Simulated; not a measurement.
# O_i (6-fold void) (−2) in a 57-atom cell of In6TeO12 (R-3), part 2 of 2

Wanted: the geometry of O_i (6-fold void) at charge −2 in In6TeO12 (R-3), and the states that it brings. We take a cell of 57 host atoms with 1 O put in.

Plane-wave PAW DFT, LDA; relaxation and single points of a defect supercell at fixed charge in a uniform background.

So far: The starting structure; Geometry, LDA.

## 3. Levels and charges at this geometry

Level of this step: plane-wave PAW DFT, LDA; single point of a charged defect supercell on the structure relaxed with LDA.

This run also reports how far each state near the gap is spread.

qm2.point/input.yaml reads:

```yaml
crystal:
  checkpoint: "../qm2.relax_smeared.run"
  host: checkpoint
total_charge: -2
basis:
  ecutwfc: 420
  xc_grid: 2
hamiltonian:
  xc: lda
kpoints:
  mp_grid: { grid: [1, 1, 1] }
scf:
  occupations: { method: fermi_dirac, width: 0.01 }
  max_iter: 80
output:
  forces: true
  eigenvalues: true
  charged_corrections:
    epsilon: [4.84, 4.84, 4.75]
    static_epsilon: [15.58, 15.58, 14.15]
    defect_position: [0.0, 1.0, 0.5]
  eigenstates: { localisation: true }
  populations: true
  band_densities: [{ bands: [v1, v1] }, { bands: [c1, c1] }]
  write_density: true
  write_potential: true
  volumetric_format: npy
checkpoint:
  write: "../qm2.point.run"
  compress: false
  write_wavefunctions: false
  write_every: 100000
```

On the command line:

```
dft run input.yaml --threads 4 --pin off --max-ram 6594MiB --backend cpu --events-out ev --progress --plain --runs-dir out
```

Numbers of over 12 decimals in the logs are rounded to 6 here.

The program printed:

```text
[...]
Warning: the atoms were moved onto the symmetric positions of the space group found under crystal.symmetry.tolerance 1.0e-5 (fractional; [...]
crystal.checkpoint: the structure is that of <dir>, a `relax` run, at its step 12: its result, under lda at a charge of -2 e; 58 atoms read, 0 with a starting moment; no density is read with it (checkpoint.read); crystal.structure_sha256 for this input is
[...]
Crystal: 58 atoms, lattice volume = 682.384 Å³
Basis set: ecut = 420 eV, 13385 PW (Γ), exchange–correlation on 128×128×120 points (8 copies of the dense FFT grid, shifted against one another)
Bands: 311, of which v1, the nominal top of the filled ones, is band 253 counted from 1 (252 counted from 0)
Symmetry: 3 space group operations
[...]
k-points: 1
[...]
SCF iter   1: F=—  HF=-139226.852726 eV  |F-HF|=—  |Δ(HF+E_count)|=         —  Δρ=2.52e-2  dr2=3.27e0  ethr=1.77e-3  ⟨swp⟩=6.0  Hψ=1297  notcnv=0  defer=3
[...]
SCF iter  11: F=-139225.649185 eV  HF=-139225.649185 eV  |F-HF|=2.08e-8  |Δ(HF+E_count)|=   3.54e-8  Δρ=2.40e-6  dr2=3.42e-8  ethr=1.98e-11  ⟨swp⟩=13.0  Hψ=2753  notcnv=0
SCF 1 converged in 11 iterations: F = -139225.649185 eV  dr2 = 3.42e-8
[...]
SCF converged after 11 iterations
Free energy (F): -139225.649185 eV
[...]
Internal energy: -139225.649185 eV  (E = F + TS)
E sigma→0 (E₀):  -139225.649185 eV
Fermi energy:    10.463606 eV
[...]
--- Forces (eV/Å), atoms counted from 1 ---
  atom   1  In     0.00020570     0.00096016    -0.00026321
  atom   2  In     0.00045386    -0.00047149     0.00002291
  atom   3  In     0.00104131     0.00038329     0.00049519
  [... 6 atoms left out ...]
  atom  10  In    -0.00018872    -0.00109345     0.00049519
  [... 2 atoms left out ...]
  atom  13  In    -0.00085259     0.00071016     0.00049519
  [... 19 atoms left out ...]
  atom  33  O     -0.00050415    -0.00012826    -0.00022517
  [... 2 atoms left out ...]
  atom  36  O      0.00043372     0.00005312     0.00013583
  [... 2 atoms left out ...]
  atom  39  O      0.00014100     0.00050074    -0.00022517
  atom  40  O      0.00036315    -0.00037248    -0.00022517
  [... 8 atoms left out ...]
  atom  49  O     -0.00026287     0.00034906     0.00013583
  [... 5 atoms left out ...]
  atom  55  O     -0.00017086    -0.00040218     0.00013583
  [... 2 atoms left out ...]
  atom  58  O      0.00000000    -0.00000000     0.00021692
  max |Σ_I F_I| component: 1.54e-5 eV/Å
[...]
F Makov-Payne    = n/a  (the rows are of the electrons' constant alone; dft place-levels tells what screens the charge)
[...]
--- Band table (eV) ---
[...]
--- Löwdin populations: 58 sites ---
  site symbol       q [e]
     0     In     11.8952
     1     In     11.8985
     2     In     11.8853
  [... 6 atoms left out ...]
     9     In     11.8853
  [... 2 atoms left out ...]
    12     In     11.8853
  [... 19 atoms left out ...]
    32      O      6.7371
  [... 2 atoms left out ...]
    35      O      6.7272
  [... 2 atoms left out ...]
    38      O      6.7371
    39      O      6.7371
  [... 8 atoms left out ...]
    48      O      6.7272
  [... 5 atoms left out ...]
    54      O      6.7272
  [... 2 atoms left out ...]
    57      O      6.7828
  spilling = 0.004343 (of n_electrons = 506.000000)
--- Band densities, each state counted as filled ---
  window                                       electrons  max residual (eV)  cut levels
  bands: [v1, v1]                               2.000000             2.7e-9           0
  bands: [c1, c1]                               2.000000             7.7e-5           0
```

It took 9.8 s on 4 threads of Arm Neoverse V2, shared host; peak memory 0.89 GiB.

In the SCF lines HF is the Harris–Foulkes energy and dr2 the Hartree energy of the density residual, in eV; the loop may stop once dr2 is under the threshold and the program's other checks hold. Hψ counts applications of the Hamiltonian.

States next to the filling edge at the first k-point, on the run's own zero (eigenstates.tsv). The participation number counts the atoms that a state is spread over, of 58; bands count from 0.

| spin | band | energy (eV) | occupation | participation | largest share on | share |
| --- | --- | --- | --- | --- | --- | --- |
| both | 247 | 9.298 | 2.00 | 26.5 | O33 | 0.08 |
| both | 248 | 9.298 | 2.00 | 26.5 | O39 | 0.09 |
| both | 249 | 9.422 | 2.00 | 25.4 | O33 | 0.06 |
| both | 250 | 10.022 | 2.00 | 5.5 | O58 | 0.35 |
| both | 251 | 10.022 | 2.00 | 5.5 | O58 | 0.35 |
| both | 252 | 10.100 | 2.00 | 2.8 | O58 | 0.59 |
| both | 253 | 10.828 | 0.00 | 55.7 | Te19 | 0.03 |
| both | 254 | 13.195 | 0.00 | 12.8 | Te19 | 0.18 |
| both | 255 | 13.670 | 0.00 | 15.2 | Te21 | 0.16 |
| both | 256 | 14.105 | 0.00 | 27.0 | Te20 | 0.10 |
| both | 257 | 14.375 | 0.00 | 42.3 | In1 | 0.05 |

Under LDA at the zone centre alone, the highest filled state is spread over 3 of 58 atoms, and the lowest empty one, 0.73 eV above it, is spread over 56 of 58 atoms.

Löwdin populations of the atoms near the centre, and their excess over far atoms of the same element, which can also hold differences between inequivalent host sites (the log counts sites from 0):

| atom | distance from the centre (Å) | electrons | excess |
| --- | --- | --- | --- |
| O58 | 1.57 | 6.783 | 0.027 |
| O36 | 2.17 | 6.727 | -0.028 |
| O49 | 2.18 | 6.727 | -0.028 |
| O55 | 2.19 | 6.727 | -0.028 |
| In3 | 2.34 | 11.885 | -0.013 |
| In13 | 2.35 | 11.885 | -0.013 |
| In10 | 2.36 | 11.885 | -0.013 |
| O33 | 2.45 | 6.737 | -0.018 |

Smooth density of the highest filled band in the ac plane at fractional y = 1.000, through the centre, with atoms of In and Te and O within 0.45 Å of it.

Ten steps, logarithmic in the rise over the least value, from '_' (0.0 Å⁻³) to '@' (2.0 Å⁻³), each cell a mean:
```
________......______________________________________
________..::..______________________________________
______::--..________________________________________
..____..--::______________________________________..
--::..__....____________________________________::--
##++::________________________________________..--**
@@##--________________________________________..==%%
@@++..__________________________________________::##
@@##--__________________________________::..__..==%%
##++--..__________________________..::::==::__..==**
==--::____________________________..::::--..____::--
::....______________________________..__________....
____________________________________________________
__________..________________________________________
____________________________________________________
____________________________________________________
____________________________________________________
____________________________________________________
____________________________________________________
____________________________________________________
____________________________________________________
____________________________________________________
____________________________________________________
____________________________________________________
```
Columns run along a (9.4 Å), rows up along c (8.9 Å). Atoms in or near the plane, at fractional coordinates: In at (0.20, 0.64), In at (0.78, 0.35), Te at (0.00, 0.99), O at (0.85, 0.11), O at (0.75, 0.58), O at (0.16, 0.89), O at (0.20, 0.39), O at (0.00, 0.68).

Smooth density of the lowest empty band in the ac plane at fractional y = 1.000, through the centre, with atoms of In and Te and O within 0.45 Å of it.

Values in units of 1e-2 Å⁻³, 13 rows by 16 columns, each cell a mean:
```
 0.3  0.7  1.6  0.6  0.3  0.6  0.5  0.2  0.1  0.0  0.2  0.3  0.2  0.1  0.9  1.1
 1.3  0.3  3.7  0.9  0.3  0.5  0.4  0.2  0.1  0.1  0.1  0.3  0.2  0.1  0.3  1.1
 0.3  0.1  0.1  0.2  0.3  0.2  0.1  0.2  0.3  0.3  0.3  0.3  0.2  0.1  0.1  0.3
 0.4  0.1  0.3  0.4  0.6  0.2  0.1  0.2  0.4  0.3  0.4  0.2  0.1  0.1  0.1  0.2
 4.5  0.2  0.2 -0.3  0.4  0.5  0.2  0.3  0.3  0.3  0.2  0.5  0.3  0.0  0.0  2.3
 0.4  0.1  0.3  0.2  0.5  0.5  0.3  0.2  0.3  0.2  0.1  2.0  0.8  0.0  0.0  0.2
 0.1  0.1  0.1  0.1  0.1  0.3  0.3  0.3  0.2  0.1  0.1  0.1  0.1  0.2  0.2  0.1
 0.2  0.1  0.1  2.7  1.1  0.2  0.6  0.5  0.2  0.2  0.3  0.4  0.3  0.5  0.4  0.2
 0.3  0.2  0.1  1.7  0.6  0.3  0.5  0.5  0.4  0.1  0.3  0.4 -0.1  0.5  0.5  0.3
 0.2  0.2  0.1  0.0  0.1  0.5  0.5  0.6  0.3  0.1  0.2  0.6  0.6  0.5  0.3  0.2
 0.2  0.1  0.1  0.1  0.2  0.3  0.3  0.3  0.2  0.2  0.3  0.4  0.2  0.3  0.2  0.1
 1.2  0.4  0.1  0.1  0.2  0.1  0.0  0.1  0.2  0.4  0.6  0.3  0.2  3.9  1.1  0.8
 0.0  1.3  0.1  0.1  0.3  0.3  0.1  0.1  0.2  0.3  0.5  0.4  0.1  0.6  0.6  0.7
```
Columns run along a (9.4 Å), rows up along c (8.9 Å). Atoms in or near the plane, at fractional coordinates: In at (0.20, 0.64), In at (0.78, 0.35), Te at (0.00, 0.99), O at (0.85, 0.11), O at (0.75, 0.58), O at (0.16, 0.89), O at (0.20, 0.39), O at (0.00, 0.68).

Electrostatic potential energy in the ac plane at fractional y = 1.000, through the centre, with atoms of In and Te and O within 0.45 Å of it. With pseudopotentials it is smooth inside the atoms' cores, unlike the true potential.

Ten even steps from '0' (-31 eV) to '9' (16 eV), each cell a mean:
```
99467788767899987789998569
75541268777899988899998746
55740058888999999999999875
88974489999999999999999998
99998899999998888999999999
89998778999987556899999998
14874235899974214799999972
01751002699974113789999950
04740001689985325752389972
78851002799998667720059998
99975336899999889830069999
99998788999999999974589999
99998679999999999987789999
99983027987889999853358999
99981005864468998620016899
99994137741147998510005899
99999898731137998620026899
99999999853358999864468999
99999999987788999988889999
99999999999999999999756899
78999999999999998898401688
45789999999999988888300564
86479999888899986678744547
99569998777899876678998569
```
Columns run along a (9.4 Å; values clipped at the 3rd and 97th percentile), rows up along c (8.9 Å). Atoms in or near the plane, at fractional coordinates: In at (0.20, 0.64), In at (0.78, 0.35), Te at (0.00, 0.99), O at (0.85, 0.11), O at (0.75, 0.58), O at (0.16, 0.89), O at (0.20, 0.39), O at (0.00, 0.68).

From the caveats of place-levels on the LDA run of this state at the zone centre alone, each cut to its opening words:

- charge −2: how wide its charge is, is not read beside other atoms or cores, and a band state would take no correction
- charge −2: its only k-point is the zone centre, where a defect's energies can be off by tenths of an eV or more
- charge −2: the far atoms show a dipole or second moment of the defect's charge, for which the correction takes or leaves out 0.09 eV: further moments aren't read, and the [...]

## 4. Results

| Item | Value |
| --- | --- |
| charge | −2 |
| total moment | none, the run has no spin polarisation |
| energy gained in the first finished relaxation of this state as set up | 4.21 eV, from the start as set up |
| largest displacement from the places given at the start | 1.57 Å |
| neighbours of O58 | In 2.03, In 2.03, In 2.03, O 2.51, O 2.51, O 2.51 Å |
| highest filled state at the first k-point | spread over 3 of 58 atoms |
| lowest empty state at the first k-point | 0.73 eV above it, spread over 56 of 58 atoms |

What this shows: At charge −2 the cell relaxes by 4.21 eV from its start (a figure that depends in part on that start) in its first finished relaxation; after the last one (LDA) atoms stand up to 1.57 Å from the places given at the start; at the first k-point the highest filled state is spread over 3 of 58 atoms and the lowest empty one lies 0.73 eV above it. place-levels (LDA) holds charge −2 at 0 μB (lowest) and 2 μB (0.59 eV over the lowest), and puts (−1/−2) at 1.08 eV (no change of the lowest state) above the valence top, with a gap of 1.33 eV. The energy fell by 4.207 eV from the randomly displaced start; against the sites as typed, O58 ends farthest off, by 1.57 Å, once the mean shift is taken out. O58 ends 1.57 Å from where it was put, so the defect's name tells the start alone. Fixed occupations did not converge here, and a width of 0.01 eV did. Keep in mind: sampling at the zone centre alone can move energies of charged and open-shell states by tenths of an eV or more in cells of this size; the images are only 8.9 Å apart; LDA makes the gap too small and tends to spread out bound carriers; spin–orbit coupling, which can matter with heavy atoms, is left out.

[Logs are printed without paths, hosts, clocks, repeated set-up lines and the standing remarks that a program may print on its own settings, such as how far it seeks lower states.]

[Hosts, paths, dates, database ids (printed as entryN), source tags and the programs' standing remarks are cut or masked in the printed files.]

[A defect's name tells the site on which it was built; relaxed atoms can leave that site.]

[For some hosts the program warned that the k-mesh of the response run may be too coarse for force constants and the static dielectric constant; such warnings are not shown here.]
